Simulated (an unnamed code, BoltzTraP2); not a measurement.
# BN: band edges, effective masses and transport

Aim: where do the bands of BN have their extrema, how heavy are electrons and holes, and what Seebeck coefficient follows?

Method: DFT LDA, scalar-relativistic, plane waves, PAW, in the unnamed code.

Most raw output is cut from this account.

### Step 1. Starting point

Symmetry: Fmm2, No. 42, orthorhombic system. The conventional cell has a = 2.503 Å, b = 6.991 Å, c = 4.332 Å, α = 90.00°, β = 90.00°, γ = 90.00°. B has 3 N at 1.44 Å nearest. N has 3 B at 1.44 Å nearest. Farther neighbours and most contacts between anions are not listed.

### Step 2. A first look on a coarse mesh

A cheap first run: it tells metal from semiconductor and sets the mesh and the occupations of what follows.

Contents of input.yaml:

```yaml
crystal:
  lattice:
    - [0.0, 3.495316, 2.166091]
    - [1.251632, 0.0, 2.166091]
    - [1.251632, 3.495316, 0.0]
  atoms:
    - { symbol: B, position: [4.9e-05, 4.9e-05, 0.999951] }
    - { symbol: "N", position: [0.666651, 0.666651, 0.333349] }
kpoints:
  mp_grid: { grid: [8, 8, 8] }
hamiltonian:
  xc: lda
scf:
  occupations: { method: gaussian, width: 0.1 }
output:
  forces: true
  stress: true
  eigenvalues: true
```

On the command line:

```bash
$ dft run input.yaml --threads 2 --pin off --max-ram 5120MiB --backend cpu --events-out ev --progress --plain --runs-dir out
```

Elapsed: 0.82 s, on 2 threads of Arm Neoverse V2, shared host; peak memory 0.26 GiB.

A gap read on the k-mesh alone can miss the band edges.

This step gave:

- free energy: -526.3347 eV
- pressure: -4.213 GPa
- energy per atom: -263.1673 eV
- volume per atom: 9.476 Å³
- VBM k: -0.5, 0.375, -0.125
- CBM k: 0, -0.5, -0.5
- gap on the ground-state mesh: 3.626 eV
- direct gap on the ground-state mesh: 4.670 eV

The cell starts stretched (-4.2 GPa), and the mesh shows a gap of 3.63 eV.

### Step 3. Relaxing the structure

Gaps and masses hang on the geometry, which is therefore relaxed at this level first.

input.yaml, the sections that differ from step 2:

```yaml
kpoints:
  mp_grid: { grid: [12, 12, 12] }
scf:
  occupations: { method: gaussian, width: 0.02 }
relax:
  adjacent_minimum: "off"
  f_tol: 0.005
  max_steps: 80
  cell: { stress_tol: 0.05 }
# crystal, hamiltonian, output: as in step 2
```

Wall time 32 s (2 threads); peak memory 0.35 GiB; 62 s of CPU time.

Step by step:

| step | energy less that of the first step (eV) | largest force component (eV/Å) | pressure (GPa) | volume (Å³) |
| --- | --- | --- | --- | --- |
| 1 | 0.0000 | 0.0102 | -4.21 | 18.95 |
| 2 | -0.0077 | 0.0084 | -1.60 | 18.45 |
| 3 | -0.0118 | 0.0046 | 0.23 | 17.91 |
| 4 | -0.0119 | 0.0025 | 0.06 | 17.90 |
| 5 | -0.0119 | 0.0005 | 0.00 | 17.89 |
| 6* | -0.0082 | 0.0004 | -0.33 | 17.89 |
| 7 | -0.0097 | 0.0001 | -0.02 | 17.67 |
| 8* | -0.0086 | 0.0001 | -0.07 | 17.67 |
| 9 | -0.0090 | 0.0000 | -0.01 | 17.61 |
| 10* | -0.0087 | 0.0000 | -0.02 | 17.61 |
| 11 | -0.0088 | 0.0001 | 0.00 | 17.58 |
| 12* | -0.0087 | 0.0001 | 0.00 | 17.58 |

Relaxation steps marked * repeat the geometry before them on a plane-wave basis chosen anew for their cell, so energy and pressure can jump there.

Forces are held to the 4 operations that the run works with; a distortion that breaks them can't arise in this run.

| conventional cell, symmetrised | before | after | change |
| --- | --- | --- | --- |
| a (Å) | 2.503 | 2.490 | -0.5 % |
| b (Å) | 6.991 | 6.556 | -6.2 % |
| c (Å) | 4.332 | 4.307 | -0.6 % |
| volume (Å³/atom) | 9.48 | 8.79 | -7.3 % |

Final coordinates:

```cif
data_structure
_symmetry_space_group_name_H-M 'P 1'
_symmetry_Int_Tables_number 1
_cell_length_a 3.9221
_cell_length_b 2.4874
_cell_length_c 3.5066
_cell_angle_alpha 79.762
_cell_angle_beta 38.616
_cell_angle_gamma 61.622
_cell_volume 17.58
loop_
_atom_site_label
_atom_site_type_symbol
_atom_site_fract_x
_atom_site_fract_y
_atom_site_fract_z
_atom_site_occupancy
B1 B 0.00013 0.00013 0.99987 1
N2 N 0.66657 0.66657 0.33343 1
```

This step gave:

```yaml
free_energy: -526.3434 eV
pressure: -0.003565 GPa
energy_per_atom: -263.1717 eV
volume_per_atom: 8.789 Å³
vbm_k: 0.4167, 0.3333, -0.1667
gap_on_the_ground_state_mesh: 3.399 eV
direct_gap_on_the_ground_state_mesh: 4.444 eV
```

The relaxation ends with a largest force component of 9.3e-5 eV/Å and a pressure of 0.00 GPa.

### Step 4. Tight relaxation

The runs that follow take small differences, which need a base closer to rest than an ordinary relaxation gives.

input.yaml, the sections that differ from step 3:

```yaml
crystal:
  lattice:
    - [0.0, 3.2781428187, 2.1533148447]
    - [1.2451249236, 0.0, 2.1533148447]
    - [1.2451249236, 3.2781428187, 0.0]
  atoms:
    - { symbol: B, position: [0.000125787, 0.000125787, 0.999874213] }
    - { symbol: "N", position: [0.666574213, 0.666574213, 0.333425787] }
scf:
  occupations: { method: fixed }
relax:
  adjacent_minimum: "off"
  f_tol: 0.001
  max_steps: 60
  cell: { stress_tol: 0.01 }
# kpoints, hamiltonian, output: as in step 3
```

It took 7.5 s on 2 threads; peak memory 0.34 GiB; 15 s of CPU time.

Little changed from the start: no atom moved by 0.005 Å and no cell edge by 0.1 %.

Numbers from this step:

```
pressure                     : -0.001999 GPa
volume per atom              : 8.787 Å³
gap on the ground-state mesh : 3.397 eV
```

### Step 5. Bands over the whole zone

A mesh of 12×12×12 points at fixed density shows where the extrema lie and feeds the interpolation.

Contents of input.yaml:

```yaml
crystal:
  lattice:
    - [0.0, 3.2774351242, 2.1533154933]
    - [1.2451253336, 0.0, 2.1533154933]
    - [1.2451253336, 3.2774351242, 0.0]
  atoms:
    - { symbol: B, position: [0.0001256928, 0.0001256928, 0.9998743072] }
    - { symbol: "N", position: [0.6665743072, 0.6665743072, 0.3334256928] }
kpoints:
  mp_grid: { grid: [12, 12, 12] }
  band_path:
    path:
      - [[0.0, 0.0, 0.0], [0.5, 0.0, 0.5], [1.0, 0.5, 0.5], [0.5, 0.5, 0.0], [0.0, 0.0, 0.0], [0.0, 0.36967193, 0.36967193]]
      - [[1.0, 0.63032807, 0.63032807], [1.0, 0.5, 0.5]]
      - [[0.5, 0.0, 0.5], [0.5, 0.29750672, 0.79750672]]
      - [[0.5, 0.70249328, 0.20249328], [0.5, 0.5, 0.0]]
    npoints: 8
hamiltonian:
  xc: lda
scf:
  occupations: { method: gaussian, width: 0.01 }
  n_extra_bands: 8
output:
  eigenvalues: true
  boltztrap: { nscf_kmesh: [12, 12, 12] }
checkpoint:
  read: start.run
  write: ck
  compress: false
  write_wavefunctions: false
  write_every: 100000
```

Wall time 4.7 s (2 threads); peak memory 0.33 GiB.

The electronic bands at the labelled points (eV, zero at the Fermi level of the run; v1 is the highest filled band, c1 the lowest empty one):

| point | v2 | v1 | c1 | c2 |
| --- | --- | --- | --- | --- |
| Γ | -3.14 | -3.14 | 3.17 | 9.80 |
| halfway | -3.16 | -3.13 | 5.66 | 9.82 |
| Y | -3.19 | -3.13 | 8.34 | 9.73 |
| halfway | -6.64 | -4.85 | 6.41 | 8.87 |
| T | -6.07 | -3.46 | 1.70 | 8.27 |
| halfway | -6.03 | -2.80 | 2.76 | 8.22 |
| Z | -5.99 | -2.06 | 4.30 | 7.78 |
| halfway | -4.79 | -4.53 | 5.01 | 8.20 |
| Γ | -3.14 | -3.14 | 3.17 | 9.80 |
| halfway | -6.16 | -3.73 | 5.85 | 6.21 |
| Σ0 | -8.52 | -2.48 | 2.19 | 10.59 |
| jump to U0 | -8.52 | -2.48 | 2.19 | 10.59 |
| halfway | -6.94 | -3.18 | 1.86 | 9.57 |
| T | -6.07 | -3.46 | 1.70 | 8.27 |
| jump to Y | -3.19 | -3.13 | 8.34 | 9.73 |
| halfway | -6.53 | -5.37 | 6.96 | 10.19 |
| C0 | -8.69 | -2.34 | 3.36 | 11.19 |
| jump to A0 | -8.69 | -2.34 | 3.36 | 11.19 |
| halfway | -7.77 | -1.68 | 3.81 | 9.85 |
| Z | -5.99 | -2.06 | 4.30 | 7.78 |

The path shows an indirect gap of 3.28 eV (valence top between A0 and Z, conduction bottom at T). The least direct gap is 4.43 eV.

### Step 6. Search between mesh points

An extremum need not lie on a mesh point. Small steps around each candidate give slope and curvature, and a Newton step moves towards the true extremum.

input.yaml, the sections that differ from step 5:

```yaml
kpoints:
  mp_grid: { grid: [12, 12, 12] }
output:
  eigenvalues: true
  eigenstates:
    kpoints:
      - [0.416666667, 0.333333333, -0.166666667]
      - [0.416666667, 0.358666939, -0.141333061]
      - [0.483350112, 0.333333333, -0.099983221]
      - [0.460478517, 0.377145184, -0.166666667]
      - [0.463818983, 0.351246897, -0.101600786]
      - [0.36951435, 0.351246897, -0.195905419]
      - [0.447646323, 0.382226554, -0.148753103]
      - [0.38568701, 0.320267241, -0.148753103]
      [... 30 more points cut here ...]
# crystal, hamiltonian, scf, checkpoint: as in step 5
```

It took 3.1 s on 2 threads; peak memory 0.33 GiB; 6 s of CPU time.

### Step 7. Search between mesh points

input.yaml, the sections that differ from step 6:

```yaml
output:
  eigenvalues: true
  eigenstates:
    kpoints:
      - [0.488853909, 0.366374082, -0.143808276]
      - [0.488853909, 0.374818617, -0.135363741]
      - [0.511081725, 0.366374082, -0.121580461]
      - [0.503457859, 0.380978032, -0.143808276]
      - [0.504571348, 0.37234527, -0.12211965]
      - [0.47313647, 0.37234527, -0.153554527]
      - [0.499180461, 0.382671822, -0.137837088]
      - [0.478527357, 0.362018718, -0.137837088]
      [... 30 more points cut here ...]
# crystal, kpoints, hamiltonian, scf, checkpoint: as in step 6
```

It took 3.1 s on 2 threads; peak memory 0.33 GiB; 6 s of CPU time.

### Step 8. Effective masses

The curvature is taken from levels at small steps around each extremum, in 13 directions and at two step lengths.

input.yaml, the sections that differ from step 7:

```yaml
output:
  eigenvalues: true
  eigenstates:
    kpoints:
      - [0.0, -0.5, -0.5]
      - [0.0, -0.498414657, -0.498414657]
      - [0.00417296, -0.5, -0.49582704]
      - [0.002741686, -0.497258314, -0.5]
      - [0.002950728, -0.498878993, -0.495928265]
      - [-0.002950728, -0.498878993, -0.501829722]
      - [0.001938665, -0.496940328, -0.498878993]
      - [-0.001938665, -0.500817658, -0.498878993]
      [... 151 more points cut here ...]
# crystal, kpoints, hamiltonian, scf, checkpoint: as in step 7
```

Elapsed: 3.9 s, on 2 threads; peak memory 0.33 GiB; 7.5 s of CPU time.

This step gave:

* gap: 3.273 eV
* least direct gap at the extrema: 4.988 eV

Principal masses from central differences at 0.008 and 0.03 1/Å; none where several bands meet, where no mass tensor could be fitted or where the gap at the point is too small for a parabola; further search points (duplicates, points on the flank of a listed extremum, points without a mass tensor) are left out. Band extrema:

| band | point | k1 | k2 | k3 | valleys in the zone | degeneracy | E - E_VBM (eV) | direct gap there (eV) | m1 (m_e) | m2 (m_e) | m3 (m_e) | DOS mass of one valley (m_e) | conductivity mass (m_e) | non-parabolicity (1/eV) |
| --- | --- | --- | --- | --- | --- | --- | --- | --- | --- | --- | --- | --- | --- | --- |
| conduction | T | 0 | -0.5 | -0.5 | 1 | 1 | 3.273 | 5.157 | 0.211 | 0.748 | 2.32 | 0.716 | 0.461 | - |
| valence | (-0.5,-0.64,-0.14) | 0.4994 | 0.3644 | -0.1362 | 2 | 1 | 0 | 4.988 | 0.653 | 0.766 | 1.87 | 0.978 | 0.89 | - |

Cartesian directions of the cell. Directional masses, by row:

| band | point | branch from the edge | offset from the edge (eV) | m along 100 (m_e) | m along 010 (m_e) | m along 001 (m_e) | m along 110 (m_e) | m along 101 (m_e) | m along 011 (m_e) | m along 111 (m_e) |
| --- | --- | --- | --- | --- | --- | --- | --- | --- | --- | --- |
| conduction | T | 1 | 0 | 2.32 | 0.749 | 0.211 | 1.13 | 0.387 | 0.329 | 0.461 |
| valence | (-0.5,-0.64,-0.14) | 1 | 0 | 0.769 | 1.9 | 0.652 | 1.09 | 0.709 | 0.97 | 0.887 |

The refined gap is 3.273 eV, 125 meV under the value on the ground-state mesh, which misses an extremum.

[end of part 1 of 2]

[Launcher and loader lines and one remark on files are left out of these logs.]

[Logs are printed without paths, hosts, clocks, repeated set-up lines and the standing remarks that a program may print on its own settings, such as how far it seeks lower states.]

[Hosts, paths, dates, database ids (printed as entryN), source tags and the programs' standing remarks are cut or masked in the printed files.]
